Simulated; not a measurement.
# Monolayer T-PtSe2, strain -1 %: surface electronic structure, part 3 of 3

Wanted: the bands by layer, the work function or ionisation potential, and valence spectra of monolayer T-PtSe2, strain -1 %. Spin–orbit coupling is left out of the bands unless a step names it.

DFT, PBEsol, plane-wave PAW, scalar-relativistic; PAW set soft_1.

So far, gap on the k-mesh (eV): step 3 (relaxing the atoms) 1.68.

The database entry behind the starting cell has ideal inner coordinates that were not refined, so it need not match the best structure at ambient conditions.

## 4. Bands by layer (continued)

Shapes are the site's partial DOS without matrix elements, which overweights lines from ligand s bands. Table of intensity by emission energy less the core level's binding energy, zero at the valence-band maximum; read off at these points; values in % of the unpolarised maximum:

```
emission energy less the core level's binding energy (eV)  Se K-beta valence  Se K-beta valence, E along x  Se K-beta valence, E along y  Se K-beta valence, E along z  Se L3-N1  Pt L-beta5
                                                    -16.0               2.29                          2.19                          2.19                          2.48      5.94        7.18
                                                    -15.0               2.98                          2.77                          2.77                          3.40      13.0        8.81
                                                    -14.0               4.06                          3.68                          3.68                          4.81      36.2        10.9
                                                    -13.0               5.03                          4.64                          4.64                          5.82      83.1        13.2
                                                    -12.0               5.40                          5.21                          5.21                          5.79      69.4        15.5
                                                    -11.0               6.06                          6.13                          6.13                          5.91      19.6        17.9
                                                    -10.0               7.73                          8.06                          8.06                          7.06      8.17        21.7
                                                     -9.0               10.9                          11.7                          11.7                          9.47      4.54        27.7
                                                     -8.0               17.2                          18.8                          18.8                          14.1      3.10        37.3
                                                     -7.0               31.0                          34.6                          34.6                          23.8      2.78        51.5
                                                     -6.0               57.8                          64.6                          64.6                          44.3      4.27        69.8
                                                     -5.0               83.7                          89.4                          89.4                          72.4      7.11        87.5
                                                     -4.7               86.8                          90.9                          90.9                          78.5      7.53        91.6
                                                     -4.0               86.9                          87.6                          87.6                          85.5      7.26        98.2
                                                     -3.0               80.7                          80.5                          80.5                          81.0      5.28        99.2
                                                     -2.0               88.5                          83.4                          83.4                          98.7      5.24        90.5
                                                     -1.0               99.9                          86.4                          86.4                           127      2.79        74.8
                                                     -0.8               99.6                          85.4                          85.4                           128      2.38        71.2
                                                      0.0               80.8                          69.4                          69.4                           104      1.25        57.0
                                                      1.0               41.1                          36.0                          36.0                          51.3     0.687        41.4
```

Window up to 7.4 eV. Shell moments, by row:

| element | shell | occupied states an atom | centre of occupied part (eV) | rms width of occupied part (eV) | centre up to the window's top (eV) | rms width up to the window's top (eV) |
| --- | --- | --- | --- | --- | --- | --- |
| Se | 4s | 1.881 | -11.77 | 2.875 | -11.01 | 4.406 |
| Se | 4p | 4.257 | -2.828 | 2.232 | -1.298 | 3.25 |
| Pt | 6s | 0.781 | -7.561 | 4.564 | -0.5064 | 7.432 |
| Pt | 6p* | 0.2406 | -2.948 | 2.557 | 5.808 | 2.302 |
| Pt | 5d | 8.689 | -3.61 | 2.181 | -2.887 | 2.825 |

Shapes are the site's partial DOS without matrix elements, which overweights lines from ligand s bands. Emission peaks, by row:

| line | energy (eV) | height (%) |
| --- | --- | --- |
| Se K-beta valence | -4.389 | 87.76 |
| Se K-beta valence | -0.9388 | 100 |
| Se K-beta valence, E along x | -4.689 | 90.97 |
| Se K-beta valence, E along x | -1.189 | 86.67 |
| Se K-beta valence, E along y | -4.689 | 90.97 |
| Se K-beta valence, E along y | -1.189 | 86.67 |
| Se K-beta valence, E along z | -3.939 | 85.61 |
| Se K-beta valence, E along z | -0.8388 | 127.9 |
| Se L3-N1 | -12.54 | 100 |
| Pt L-beta5 | -3.389 | 100 |

Recipe: projected DOS times atomic cross section and asymmetry factor (unpolarised light, 54.7° from the beam), occupied states only, Fermi edge at 20 K, a Lorentzian width of 0.05 eV growing by 0.03 eV per eV of binding energy, and a resolution of 0.35 eV. Each atom is damped by exp[−depth/(λ cos θ)], θ = 45° from the normal, λ from the universal curve. Curves are cut 10 eV under the photon energy, above any shell that the free atom's threshold puts out of reach, or at the lower edge of the window: 11.2 eV at 21.2 eV, 16 eV at 60 eV, 16 eV at 1486.7 eV, 16 eV at 5414.7 eV and 16 eV at 8047.8 eV. A star in tables and legends marks shells that hold the states left over by the projection (0.9 % of the filled ones), a stand-in for orbitals that the files don't project on. Matrix elements of the solid and inelastic losses aren't modelled, nor non-dipole terms, which matter above 3 keV.

Share of each shell in the spectrum's area (%), by photon energy:

| shell | 21.2 eV | 60 eV | 1486.7 eV | 5414.7 eV | 8047.8 eV |
| --- | --- | --- | --- | --- | --- |
| Se 4s | 0.0 | 3.7 | 13.8 | 20.4 | 25.0 |
| Se 4p | 36.4 | 4.1 | 20.1 | 14.1 | 12.8 |
| Pt 6s | 0.1 | 0.1 | 0.7 | 1.5 | 2.2 |
| Pt 5d | 63.4 | 92.1 | 65.3 | 63.9 | 59.8 |

Regions along c: top from 10.6 to 14.1 Å, middle from 8.2 to 9.4 Å.

States with weight above 0.08 nearest the zero at K of the zone, within the window kept, -6.4 to 5.4 eV (levels that the program groups as degenerate share a row):

| E (eV) | weight, total | weight, top | weight, middle |
| --- | --- | --- | --- |
| -5.48 | 1.00 | 0.04 | 0.24 |
| -5.11 | 2.00 | 0.07 | 0.77 |
| -3.56 | 2.00 | 0.20 | 1.22 |
| -2.64 | 1.00 | 0.01 | 0.64 |
| -2.37 | 1.00 | 0.09 | 0.07 |
| -1.00 | 2.00 | 0.17 | 1.13 |
| 1.83 | 2.00 | 0.24 | 0.74 |

States with weight above 0.08 nearest the zero at Γ of the zone, within the window kept, -6.4 to 5.4 eV (levels that the program groups as degenerate share a row):

```
E (eV)  weight, total  weight, top  weight, middle
 -5.32           2.00         0.02            1.25
 -5.29           1.00         0.13            0.46
 -2.99           2.00         0.00            1.39
 -1.27           1.00         0.11            0.28
 -0.66           1.00         0.23            0.24
  0.00           2.00         0.14            0.20
  3.10           2.00         0.17            0.62
  4.62           1.00         0.30            0.09
  5.24           1.00         0.18            0.19
```

States with weight above 0.08 nearest the zero at M of the zone, within the window kept, -6.4 to 5.4 eV (levels that the program groups as degenerate share a row):

```
E (eV)  weight, total  weight, top  weight, middle
 -4.11           1.00         0.08            0.49
 -3.95           1.00         0.10            0.19
 -2.40           1.00         0.00            0.87
 -2.38           1.00         0.04            0.59
 -2.02           1.00         0.05            0.65
 -1.91           1.00         0.06            0.20
 -1.48           1.00         0.20            0.22
  2.51           1.00         0.13            0.43
  2.82           1.00         0.09            0.28
  4.72           1.00         0.18            0.26
```

The largest force component on a free atom is 0.061 eV/Å. The relaxation held a dispersion term that this run leaves out, so the two needn't agree; the term doesn't enter the levels.

## 5. Summary of results

* ionisation potential: 5.71 eV
* electron affinity (Kohn–Sham): 4.32 eV

The valence top of monolayer T-PtSe2, strain -1 % lies 5.71 eV below the vacuum and the lowest empty level 4.32 eV. The gap on the path is indirect, from a point between K and Γ to a point between Γ and M. At 21.2 eV the valence spectrum has its highest listed peaks within 10.8 eV at 0.3 eV (Se 4p), 1.3 eV (Se 4p), 2.3 eV (Pt 5d), 3.7 eV (Pt 5d) and 5.0 eV (Pt 5d). At 1486.7 eV the valence spectrum has its highest listed peaks within 13 eV at 1.3 eV (Pt 5d), 2.3 eV (Pt 5d), 3.7 eV (Pt 5d), 5.0 eV (Pt 5d) and 12.5 eV (Se 4s). The shell named is the one with most of the intensity, cross sections included, not always the one with most states there. In the main run, from 1486.7 eV towards hard X-rays the Se 4s share grows by 11 points, as its cross section falls more slowly with photon energy than those of the shells it gains on. The strain counts from the parent's lattice, not from this functional's own. Where the k-mesh misses a band edge that the path finds, ionisation potential and affinity are moved to the path's edges (step: bands). Spin–orbit coupling is left out, which matters for the heavy atoms here. The affinity uses the Kohn–Sham gap, which is too small, so the true affinity is lower and the true ionisation potential usually higher.

Measured cost of the runs behind these results (PtSe2, 3 atoms, cutoff 420 eV), all on 4 threads of Intel Xeon Platinum 8375C at 2.90GHz (Ice Lake), shared host:

| run | level | k-mesh | dense mesh | wall time |
| --- | --- | --- | --- | --- |
| SCF and DOS | PBEsol | 12×12×6 | 12×12×8 | 5.4 s |
| relaxation of atoms | PBEsol+D3(BJ) | 6×6×1 | – | 2.4 s |
| SCF, states at listed k-points and DOS | PBEsol | 12×12×1 | – | 3.9 s |

[Logs are printed without paths, hosts, clocks, repeated set-up lines and the standing remarks that a program may print on its own settings, such as how far it seeks lower states.]

[Hosts, paths, dates, database ids (printed as entryN), source tags and the programs' standing remarks are cut or masked in the printed files.]

[Maps of the electrostatic potential energy from the program leave out the sawtooth potential of an applied field or a dipole correction, so their vacuum need not be flat; work functions include it.]
